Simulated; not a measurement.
# Magnetic state of CeTiGe3 from several starts, part 2 of 2

Aim: find out whether CeTiGe3 carries moments, and which collinear order costs least.

Plane-wave spin-polarised DFT; first run at PBE with U = 6 eV on Ce f; each input names its own settings.

So far, largest site moment (μB): step 2 (start 1: ferro ++) 0.988; step 4 (order 3, typed as antiferro q=(0,1/2,0) +−−+) 0.991; step 5 (start 4: antiferro q=(0,1/2,1/2) +−+−) 0.993; step 6 (order 5, typed as antiferro q=(0,1/2,0) +−+−) 0.991; step 7 (run 6 (antiferro q=(0,1/2,0) +−−+)) 0.991.

In doubt: a part-filled 4f shell, where there is one, can sit in one of many states (steps 8, 9), so energies may not be the lowest and differences between runs may mislead.

**8. Run 7 (ferro ++)**

An open shell under U can end in several orbital states, so this order is run again from the occupation matrices of the lowest run so far.

input.yaml

```yaml
crystal:
  lattice:
    - [6.2496957815, 0.0, 0.0]
    - [-3.1248478908, 5.4123953127, 0.0]
    - [0.0, 0.0, 5.8854743101]
  atoms:
    - { symbol: Ce, position: [0.33333333, 0.66666667, 0.25], spin: 1.0 }
    - { symbol: Ce, position: [0.66666667, 0.33333333, 0.75], spin: 1.0 }
    - { symbol: Ti, position: [0.0, 0.0, 0.5] }
    - { symbol: Ti, position: [0.0, 0.0, 0.0] }
    - { symbol: Ge, position: [0.19789476, 0.39578952, 0.75] }
    - { symbol: Ge, position: [0.80210524, 0.60421048, 0.25] }
    - { symbol: Ge, position: [0.60421048, 0.80210524, 0.75] }
    - { symbol: Ge, position: [0.39578952, 0.19789476, 0.25] }
    - { symbol: Ge, position: [0.19789476, 0.80210524, 0.75] }
    - { symbol: Ge, position: [0.80210524, 0.19789476, 0.25] }
magnetization:
  spin_polarized: true
kpoints:
  mp_grid: { grid: [6, 6, 6] }
hamiltonian:
  xc: pbe
  hubbard:
    occupation_matrices:
      a0_more:
        matrix:
          - [0.5584, 0.0003, 0.0005, -0.0001, 0.0, 0.4879, 0.0001]
          - [0.0003, 0.009, 0.0, 0.0002, 0.0, 0.0003, 0.0]
          - [0.0005, 0.0, 0.009, 0.0, -0.0002, 0.0005, 0.0]
          - [-0.0001, 0.0002, 0.0, 0.0056, 0.0, -0.0001, 0.0]
          - [0.0, 0.0, -0.0002, 0.0, 0.0056, 0.0, 0.0]
          - [0.4879, 0.0003, 0.0005, -0.0001, 0.0, 0.4405, 0.0001]
          - [0.0001, 0.0, 0.0, 0.0, 0.0, 0.0001, 0.0064]
      a0_less:
        matrix:
          - [0.0046, 0.0, 0.0, 0.0, 0.0, -0.0007, 0.0]
          - [0.0, 0.0083, 0.0, 0.0001, 0.0, 0.0, 0.0]
          - [0.0, 0.0, 0.0083, 0.0, -0.0001, 0.0, 0.0]
          - [0.0, 0.0001, 0.0, 0.0049, 0.0, 0.0, 0.0]
          - [0.0, 0.0, -0.0001, 0.0, 0.0049, 0.0, 0.0]
          - [-0.0007, 0.0, 0.0, 0.0, 0.0, 0.0078, 0.0]
          - [0.0, 0.0, 0.0, 0.0, 0.0, 0.0, 0.0059]
      a1_more:
        matrix:
          - [0.5584, 0.0003, 0.0005, -0.0001, 0.0, 0.4879, 0.0001]
          - [0.0003, 0.009, 0.0, 0.0002, 0.0, 0.0003, 0.0]
          - [0.0005, 0.0, 0.009, 0.0, -0.0002, 0.0005, 0.0]
          - [-0.0001, 0.0002, 0.0, 0.0056, 0.0, -0.0001, 0.0]
          - [0.0, 0.0, -0.0002, 0.0, 0.0056, 0.0, 0.0]
          - [0.4879, 0.0003, 0.0005, -0.0001, 0.0, 0.4405, 0.0001]
          - [0.0001, 0.0, 0.0, 0.0, 0.0, 0.0001, 0.0064]
      a1_less:
        matrix:
          - [0.0046, 0.0, 0.0, 0.0, 0.0, -0.0007, 0.0]
          - [0.0, 0.0083, 0.0, 0.0001, 0.0, 0.0, 0.0]
          - [0.0, 0.0, 0.0083, 0.0, -0.0001, 0.0, 0.0]
          - [0.0, 0.0001, 0.0, 0.0049, 0.0, 0.0, 0.0]
          - [0.0, 0.0, -0.0001, 0.0, 0.0049, 0.0, 0.0]
          - [-0.0007, 0.0, 0.0, 0.0, 0.0, 0.0078, 0.0]
          - [0.0, 0.0, 0.0, 0.0, 0.0, 0.0, 0.0059]
    sites:
      - { site: 0, l: f, u_eff: 6.0, starting_ns: [{ spin: up, occupation_matrix: a0_more }, { spin: down, occupation_matrix: a0_less }] }
      - { site: 1, l: f, u_eff: 6.0, starting_ns: [{ spin: up, occupation_matrix: a1_more }, { spin: down, occupation_matrix: a1_less }] }
scf:
  occupations: { method: fermi_dirac, width: 0.15 }
  lower_state_search: "off"
checkpoint:
  write: ground.run
  compress: false
  write_wavefunctions: false
  write_every: 100000
```

Started as:

```
$ dft run input.yaml --threads 8 --pin off --max-ram 15360MiB --backend cpu --events-out ev --progress --plain --runs-dir out
```

Elapsed: 98 s, on 8 threads of Arm Neoverse V1, shared host; peak memory 3.5 GiB.

The run ends ferromagnetic, with moments up to 0.988 μB.

It ends on the same state as the earlier run of this order.

**9. Run 8 (antiferro +−)**

An open shell under U can end in several orbital states, so this order is run again from the occupation matrices of the lowest run so far.

Edit input.yaml of step 8 so:

```diff
@@ -7,3 +7,3 @@
     - { symbol: Ce, position: [0.33333333, 0.66666667, 0.25], spin: 1.0 }
-    - { symbol: Ce, position: [0.66666667, 0.33333333, 0.75], spin: 1.0 }
+    - { symbol: Ce, position: [0.66666667, 0.33333333, 0.75], spin: -1.0 }
     - { symbol: Ti, position: [0.0, 0.0, 0.5] }
@@ -62,3 +62,3 @@
       - { site: 0, l: f, u_eff: 6.0, starting_ns: [{ spin: up, occupation_matrix: a0_more }, { spin: down, occupation_matrix: a0_less }] }
-      - { site: 1, l: f, u_eff: 6.0, starting_ns: [{ spin: up, occupation_matrix: a1_more }, { spin: down, occupation_matrix: a1_less }] }
+      - { site: 1, l: f, u_eff: 6.0, starting_ns: [{ spin: up, occupation_matrix: a1_less }, { spin: down, occupation_matrix: a1_more }] }
 scf:
```

It took 3.2 min on 8 threads; peak memory 3.4 GiB; 25 min of CPU time.

The run ends antiferromagnetic, with moments up to 0.989 μB.

It ends on the same state as the earlier run of this order.

**10. Energies of the orders**

Lowest of the starts tried; no proof of the ground state. Ranking, by row:

```csv
typed order,final state,order kept,energy over the lowest (meV an atom),energy (meV a magnetic atom),largest moment (μB),net moment (μB a cell),atoms
"antiferro q=(0,1/2,1/2) +-+-",antiferromagnetic,yes,0,0,0.993,0,20
"antiferro q=(0,1/2,0) +-+-",antiferromagnetic,yes,0.032,0.158,0.991,0,20
"antiferro q=(0,1/2,0) +--+",antiferromagnetic,yes,0.053,0.265,0.991,0,20
ferro ++,ferromagnetic,yes,0.055,0.277,0.988,1.998,10
antiferro +-,antiferromagnetic,yes,0.092,0.46,0.989,0,10
```

**11. What came out**

| Item | Value |
| --- | --- |
| lowest state found | antiferromagnetic (typed antiferro q=(0,1/2,1/2) +−+−) |
| largest site moment in that state | 0.993 μB |
| net moment a cell in that state | 0 μB |
| next state | antiferromagnetic, 0.158 meV a magnetic atom higher |

What this shows: Of the runs that finished, the antiferromagnetic state from the start «antiferro q=(0,1/2,1/2) +−+−» lies lowest, with moments up to 0.993 μB, 0.16 meV a magnetic atom below the next, another antiferromagnetic state. The two lowest states lie so close that the mesh, the functional or spin–orbit coupling could swap them. The moments on Ce change by no more than 1 % between the orders, so they keep their size.

What this leaves open: Only free energies at a smearing of 0.15 eV are compared; with states at the Fermi level the differences shift at zero width. Only 5 distinct end states were reached, which is no proof of the ground state: further patterns and wavevectors are not in the ranking. Computed site moments are spin alone, and a bulk measurement is set against the net moment of the parallel state; measured ones hold the orbital part as well. The cell is a computed entry of a database, at its computed volume; whether it is the phase that this substance takes at low temperature was not checked, so the results belong to this structure alone. The program's own search for lower states was off in the run that this rests on. Compounds of Ce, Sm and Yb can be of mixed valence; a U then imposes a local moment that the real crystal need not have. Open f shells have many stationary orbital fillings and no spin–orbit coupling acts here, so the state need not be the lowest and spin-only moments miss the orbital part.

Computed beside measured:

```
                                     quantity  measured  PBE with U = 6 eV on Ce f
moment (net of the parallel state, a Ce) (μB)      1.72             1.00 (-41.9 %)
```

Measured values from arxiv:1711.02605 (2017).

How well it matches: The moment is off by -41.9 %. No cell relaxation is part of this session.

[Logs and program files are shortened in this print: banners, set-up blocks, solver, clock and traceback lines can be left out without a mark of their own.]

[Logs are printed without paths, hosts, clocks, repeated set-up lines and the standing remarks that a program may print on its own settings, such as how far it seeks lower states.]

[Hosts, paths, dates, database ids (printed as entryN), source tags and the programs' standing remarks are cut or masked in the printed files.]

[Where a cell is said to come from a database of computed structures, the database is the Materials Project.]
